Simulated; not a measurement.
**Optical spectrum of FeGe, level by level**

Aim: to see which settings the spectrum of FeGe depends on, and what each costs. The cell comes from an older database entry, whose edges can differ from later determinations, mostly by under a per cent.

Calculated with an electronic-structure code; DFT, PBE, plane-wave PAW, default files, scalar-relativistic, independent-particle optical response without local fields.

The database entry behind the starting cell differs from later determinations by our own check (about 0.2 % short), so it need not match the best structure at ambient conditions.

### Step 1. The starting structure

The structure is cubic, space group P2_13 (No. 198). The conventional cell has a = 4.689 Å, b = 4.689 Å, c = 4.689 Å, α = 90.00°, β = 90.00°, γ = 90.00°. Nearest to Ge lie 7 Fe at 2.38 to 2.64 Å. Fe has 7 Ge at 2.38 to 2.64 Å nearest. Farther neighbours are not listed.

### Step 2. Spectrum

With the density converged, the vertical transitions are summed over the zone.

File input.yaml:

```yaml
crystal:
  lattice:
    - [4.689, 0.0, 0.0]
    - [0.0, 4.689, 0.0]
    - [0.0, 0.0, 4.689]
  atoms:
    - { symbol: Ge, position: [0.158, 0.342, 0.658] }
    - { symbol: Ge, position: [0.342, 0.658, 0.158] }
    - { symbol: Ge, position: [0.658, 0.158, 0.342] }
    - { symbol: Ge, position: [0.842, 0.842, 0.842] }
    - { symbol: Fe, position: [0.865, 0.635, 0.365], spin: 3.0 }
    - { symbol: Fe, position: [0.635, 0.365, 0.865], spin: 3.0 }
    - { symbol: Fe, position: [0.365, 0.865, 0.635], spin: 3.0 }
    - { symbol: Fe, position: [0.135, 0.135, 0.135], spin: 3.0 }
magnetization:
  spin_polarized: true
kpoints:
  mp_grid: { grid: [5, 5, 5] }
scf:
  occupations: { method: fermi_dirac, width: 0.05 }
hamiltonian:
  xc: pbe
  pseudopotentials: { kind: paw }
output:
  optics:
    e_range: [0, 14]
    de: 0.05
    sigma: 0.1
    drude_damping: 0.03
    nscf_kmesh: { grid: [6, 6, 6] }
    bands: { spectra_wanted_up_to: 14 }
```

The run is started by

```sh
$ dft run input.yaml --threads 4 --pin off --max-ram 8192MiB --backend cpu --events-out ev --progress --plain --runs-dir out
```

Numbers of over 12 decimals in the logs are rounded to 6 here.

Output:

```text
[...]
Crystal: 8 atoms, lattice volume = 103.096 Å³
Basis set: ecut = 420 eV, 2007 PW (Γ)
Bands: 80, of which v1, the nominal top of the filled ones, is band 60 counted from 1 (59 counted from 0)
[...]
Space group: P213 (ITA 198), of the structure as read, at distance tolerance 4.7e-5 Å
[...]
k-points: 11 of 125 (time reversal used)
[...]
SCF 1 converged in 17 iterations: F = -35102.596005 eV  dr2 = 1.84e-12
[...]
SCF converged after 17 iterations
Magnetization: 4.2762 μB (62.1381 up, 57.8619 down)
[...]
Free energy (F): -35102.596005 eV
[...]
Fermi energy:    16.784794 eV
[...]
(head of the table of spectra)
# intraband_term = drude
# n_periodic_directions = 3
# eps1_interband_at_0(xx yy zz xy xz yz) = 119.305248 119.305248 119.305248 -0.000000 0.000000 -0.000000
# eps1_interband_at_0_completed(xx yy zz) = 119.455837 119.455837 119.455837
# k_sum = mesh_cells
# eps2_relative_error = 0.0022
# drude_weight_relative_error = 0.0132
# eps1_interband_at_0_relative_error = 0.0125
# f_sum_interband_n_eff(xx yy zz) = 42.675721 42.675721 42.675721
# f_sum_interband_n_eff_momentum_only(xx yy zz) = 28.819277 28.819277 28.819277
# fermi_ev = 16.786444
# fermi_mp_grid = 6 6 6
# fermi_mp_shift = 0 0 0
# occupation_method = fermi_dirac
# smearing_width_ev = 5e-2
# drude_damping_ev = 3e-2
# drude_plasma_energy_squared_ev2(xx yy zz xy xz yz) = 3.674435 3.674435 3.674435 0.000000 0.000000 0.000000
# drude_plasma_energy_ev(xx yy zz) = 1.916882 1.916882 1.916882
# f_sum_intraband_n_eff(xx yy zz) = 0.274737 0.274737 0.274737
# f_sum_n_eff(xx yy zz) = 42.950458 42.950458 42.950458 of n_electrons = 120.000000
```

Run time: 25 min. Hardware: 4 threads of AMD EPYC (Zen 3), shared host; peak memory 3 GiB; 41 min of CPU time.

This step gave:

| Quantity | Value |
| --- | --- |
| magnetization | 4.276 μB |
| absolute magnetization | 5.387 μB |
| site moments | -0.05554, -0.05554, -0.05554, -0.05554, 1.183, 1.183, 1.183, 1.183 μB |
| main peak of the optical conductivity above 1 eV, first axis | 5.145 eV |
| Drude plasma energy, first axis | 1.917 eV |
| bands summed | 109 |
| spectra valid up to | 24.02 eV |
| program's estimate of the k-sum error in Im epsilon | 0.22 % |
| electrons in the f-sum | 42.95 |

Im ε, any direction against photon energy; read off at these points:

photon energy (eV), Im ε, any direction and a bar:
```
    0.350       65.6 ##############################
    0.500       56.8 ##########################
    0.750       28.4 #############
    1.000       22.9 ##########
    1.250       22.7 ##########
    1.500       25.0 ###########
    1.650       26.5 ############
    1.750       25.3 ###########
    2.000       18.1 ########
    2.250       13.6 ######
    2.500       14.8 ######
    2.750       12.8 #####
    3.000       13.6 ######
    3.250       13.4 ######
    3.500       14.3 ######
    3.750       16.7 #######
    4.000       18.0 ########
    4.250       16.7 #######
    4.500       20.7 #########
    4.750       18.8 ########
    5.000       18.8 ########
    5.150       23.4 ##########
    5.250       20.5 #########
    5.500       16.8 #######
    5.750       14.3 ######
    6.000       13.2 ######
    6.250       11.9 #####
    6.500       10.3 ####
    6.750        9.3 ####
    7.000        7.7 ###
    7.250        6.6 ###
    7.500        6.0 ##
    7.750        5.1 ##
    8.000        5.0 ##
    8.250        4.7 ##
    8.500        4.3 ##
    8.750        4.0 #
    9.000        3.7 #
    9.250        3.5 #
    9.500        3.1 #
    9.750        3.1 #
   10.000        2.9 #
   10.250        2.6 #
   10.500        2.3 #
   10.750        2.2 #
   11.000        2.1 #
   11.250        2.0 
   11.500        2.0 
   11.750        2.0 
   12.000        1.9 
   12.250        1.8 
   12.500        1.7 
   12.750        1.6 
   13.000        1.5 
   13.250        1.4 
   13.500        1.2 
   13.750        1.1 
   14.000        1.0
```

The most distinct maxima of the Im ε, any direction lie at 0.35 and 5.15 eV, the highest at 0.35 eV.

### Step 3. Functional LDA

Another local or semilocal functional on the same cell shows how much of the result is the choice of functional.

This step: DFT, LDA, plane-wave PAW, default files, scalar-relativistic, independent-particle optical response without local fields.

input.yaml: that of step 2 with these lines changed.

```diff
@@ -21,3 +21,3 @@
 hamiltonian:
-  xc: pbe
+  xc: lda
   pseudopotentials: { kind: paw }
```

Output:

```text
[...]
Crystal: 8 atoms, lattice volume = 103.096 Å³
Basis set: ecut = 420 eV, 2007 PW (Γ)
Bands: 80, of which v1, the nominal top of the filled ones, is band 60 counted from 1 (59 counted from 0)
[...]
k-points: 11 of 125 (time reversal used)
[...]
SCF 1 converged in 16 iterations: F = -34544.176120 eV  dr2 = 5.47e-14
[...]
SCF converged after 16 iterations
Magnetization: 4.1238 μB (62.0619 up, 57.9381 down)
[...]
Free energy (F): -34544.176120 eV
[...]
Fermi energy:    16.348411 eV
[...]
(head of the table of spectra)
# intraband_term = drude
# n_periodic_directions = 3
[...]
# eps1_interband_at_0_completed(xx yy zz) = 136.530862 136.530862 136.530862
# k_sum = mesh_cells
# eps2_relative_error = 0.0023
# drude_weight_relative_error = 0.0166
# eps1_interband_at_0_relative_error = 0.0131
# f_sum_interband_n_eff(xx yy zz) = 42.650142 42.650142 42.650142
# f_sum_interband_n_eff_momentum_only(xx yy zz) = 28.846124 28.846124 28.846124
# fermi_ev = 16.351057
# fermi_mp_grid = 6 6 6
# fermi_mp_shift = 0 0 0
# occupation_method = fermi_dirac
# smearing_width_ev = 5e-2
# drude_damping_ev = 3e-2
[...]
# drude_plasma_energy_ev(xx yy zz) = 1.750226 1.750226 1.750226
# f_sum_intraband_n_eff(xx yy zz) = 0.229042 0.229042 0.229042
# f_sum_n_eff(xx yy zz) = 42.879184 42.879184 42.879184 of n_electrons = 120.000000
```

Run time: 21 min. Hardware: 4 threads; peak memory 3 GiB.

This step gave:

| Item | Value |
| --- | --- |
| magnetization | 4.124 μB |
| absolute magnetization | 4.973 μB |
| site moments | -0.04683, -0.04683, -0.04683, -0.04683, 1.111, 1.111, 1.111, 1.111 μB |
| main peak of the optical conductivity above 1 eV, first axis | 5.114 eV |
| Drude plasma energy, first axis | 1.750 eV |
| spectra valid up to | 24.16 eV |
| program's estimate of the k-sum error in Im epsilon | 0.23 % |
| electrons in the f-sum | 42.88 |

The Im ε has structure finer than the step of the table below, so its rows give means over 0.5 eV, whole bins alone (the curve runs from 0.3 to 14 eV). Peaks (eV: height): base run 0.35: 65.6, 5.15: 23.4; functional LDA 0.35: 77.0, 1.60: 29.2, 5.10: 23.5.

The runs together. Im ε against photon energy; means over each step:

```csv
photon energy (eV),base run,functional LDA
1.0,23.3,24.0
1.5,25.0,26.1
2.0,18.5,17.9
2.5,13.9,13.9
3.0,13.4,13.9
3.5,14.5,15.3
4.0,17.5,17.7
4.5,19.0,19.5
5.0,20.0,20.5
5.5,16.9,16.3
6.0,13.1,12.6
6.5,10.5,10.2
7.0,7.80,7.58
7.5,5.96,5.70
8.0,4.91,4.78
8.5,4.33,4.25
9.0,3.69,3.61
9.5,3.21,3.22
10.0,2.86,2.79
10.5,2.37,2.34
11.0,2.11,2.10
11.5,2.02,1.97
12.0,1.88,1.85
12.5,1.69,1.71
13.0,1.53,1.53
13.5,1.24,1.24
```

The conductivity's main peak above 1 eV goes from 5.15 to 5.11 eV and the Drude plasma energy along the first axis goes from 1.92 to 1.75 eV, at about the same cost.

### Step 4. Functional r2SCAN

The geometry of step 2 again, with the functional and the cutoff changed.

One rung up from the GGA: a meta-GGA.

This step: DFT, r2SCAN, plane-wave PAW, default files, scalar-relativistic, independent-particle optical response without local fields.

input.yaml: that of step 3 with these lines changed.

```diff
@@ -21,3 +21,3 @@
 hamiltonian:
-  xc: lda
+  xc: r2scan
   pseudopotentials: { kind: paw }
```

Total energies of two functionals don't compare. The cutoff isn't typed and follows the default for these files.

Output:

```text
[...]
Crystal: 8 atoms, lattice volume = 103.096 Å³
Basis set: ecut = 500 eV, 2601 PW (Γ), exchange–correlation on 144×144×144 points (64 copies of the dense FFT grid, shifted against one another)
Bands: 80, of which v1, the nominal top of the filled ones, is band 60 counted from 1 (59 counted from 0)
[...]
k-points: 11 of 125 (time reversal used)
[...]
SCF 1 converged in 26 iterations: F = -35154.203510 eV  dr2 = 3.72e-12
[...]
SCF converged after 26 iterations
Magnetization: 7.5902 μB (63.7951 up, 56.2049 down)
[...]
Free energy (F): -35154.203510 eV
[...]
Fermi energy:    17.065241 eV
[...]
(head of the table of spectra)
# intraband_term = drude
# n_periodic_directions = 3
[...]
# eps1_interband_at_0_completed(xx yy zz) = 197.602946 197.602946 197.602946
# k_sum = mesh_cells
# eps2_relative_error = 0.0007
# drude_weight_relative_error = 0.0034
# eps1_interband_at_0_relative_error = 0.0051
# f_sum_interband_n_eff(xx yy zz) = 44.627403 44.627403 44.627403
# f_sum_interband_n_eff_momentum_only(xx yy zz) = 27.369464 27.369464 27.369464
# fermi_ev = 17.054748
# fermi_mp_grid = 6 6 6
# fermi_mp_shift = 0 0 0
# occupation_method = fermi_dirac
# smearing_width_ev = 5e-2
# drude_damping_ev = 3e-2
[...]
# drude_plasma_energy_ev(xx yy zz) = 2.721295 2.721295 2.721295
# f_sum_intraband_n_eff(xx yy zz) = 0.553703 0.553703 0.553703
# f_sum_n_eff(xx yy zz) = 45.181106 45.181106 45.181106 of n_electrons = 120.000000
```

Run time: 40 min. Hardware: 4 threads; peak memory 3.6 GiB.

Read-outs, printed or worked out from the files:

```
magnetization                                                : 7.590 μB
absolute magnetization                                       : 9.736 μB
site moments                                                 : -0.08761, -0.08761, -0.08761, -0.08761, 2.137, 2.137, 2.137, 2.137 μB
main peak of the optical conductivity above 1 eV, first axis : 5.347 eV
Drude plasma energy, first axis                              : 2.721 eV
bands summed                                                 : 111
spectra valid up to                                          : 25.79 eV
program's estimate of the k-sum error in Im epsilon          : 0.07 %
electrons in the f-sum                                       : 45.18
```

The Im ε has structure finer than the step of the table below, so its rows give means over 0.5 eV, whole bins alone (the curve runs from 0.3 to 14 eV). Peaks (eV: height): base run 0.35: 65.6, 5.15: 23.4; functional r2SCAN 0.45: 118.

The runs together. Table of Im ε by photon energy; means over each step:

```csv
photon energy (eV),base run,functional r2SCAN
1.0,23.3,36.1
1.5,25.0,26.0
2.0,18.5,21.5
2.5,13.9,15.8
3.0,13.4,11.7
3.5,14.5,10.7
4.0,17.5,11.6
4.5,19.0,13.8
5.0,20.0,14.9
5.5,16.9,15.9
6.0,13.1,14.1
6.5,10.5,11.5
7.0,7.80,9.66
7.5,5.96,7.39
8.0,4.91,5.84
8.5,4.33,4.80
9.0,3.69,3.99
9.5,3.21,3.51
10.0,2.86,2.98
10.5,2.37,2.67
11.0,2.11,2.30
11.5,2.02,1.98
12.0,1.88,1.92
12.5,1.69,1.74
13.0,1.53,1.52
13.5,1.24,1.35
```

The conductivity's main peak above 1 eV goes from 5.15 to 5.35 eV and the Drude plasma energy along the first axis goes from 1.92 to 2.72 eV, at 1.6 times the base run's time.

### Step 5. Cost and result

Times are for 4 threads of AMD EPYC (Zen 3), shared host. The series side by side:

```csv
no.,run,"Drude plasma energy, first axis (eV)","main peak of the optical conductivity above 1 eV, first axis (eV)",time,memory (GiB)
1,spectrum,1.917,5.145,25 min,3.0
2,functional LDA,1.750,5.114,21 min,3.0
3,functional r2SCAN,2.721,5.347,40 min,3.6
```

### Step 6. Outcome

| Item | Value |
| --- | --- |
| main peak of the optical conductivity above 1 eV, first axis | 5.15 eV |
| Drude plasma energy, first axis | 1.92 eV |

**Reading.** The Drude plasma energy along the first axis moves most in “functional r2SCAN” (+42 %) and “functional LDA” (-9 %). Along x the bare Drude plasma energy is 1.9 eV; Re ε first rises through zero at 0.21 eV, far lower, because interband transitions screen the carriers. Im ε is 58 there, so the loss peak at that energy is weak. Across the runs of step 5 the Drude plasma energy, first axis runs from 1.75 eV (functional LDA) to 2.72 eV (functional r2SCAN), while the wall time spans a factor of 1.9. In the base run ε includes the program's bounded estimate of what the bands above those summed add. The carriers' damping of 0.03 eV is typed, not computed; at 0.8 eV the carriers give 1 % of Im ε along the first axis; the rest comes from the sum over bands, which at low energy also holds close bands and the noise of the mesh. The magnetic state comes from one start and need not be the lowest. The Fermi-Dirac width of 0.05 eV acts as an electron temperature of 580 K in the carriers' term.

[Logs are printed without paths, hosts, clocks, repeated set-up lines and the standing remarks that a program may print on its own settings, such as how far it seeks lower states.]

[Hosts, paths, dates, database ids (printed as entryN), source tags and the programs' standing remarks are cut or masked in the printed files.]
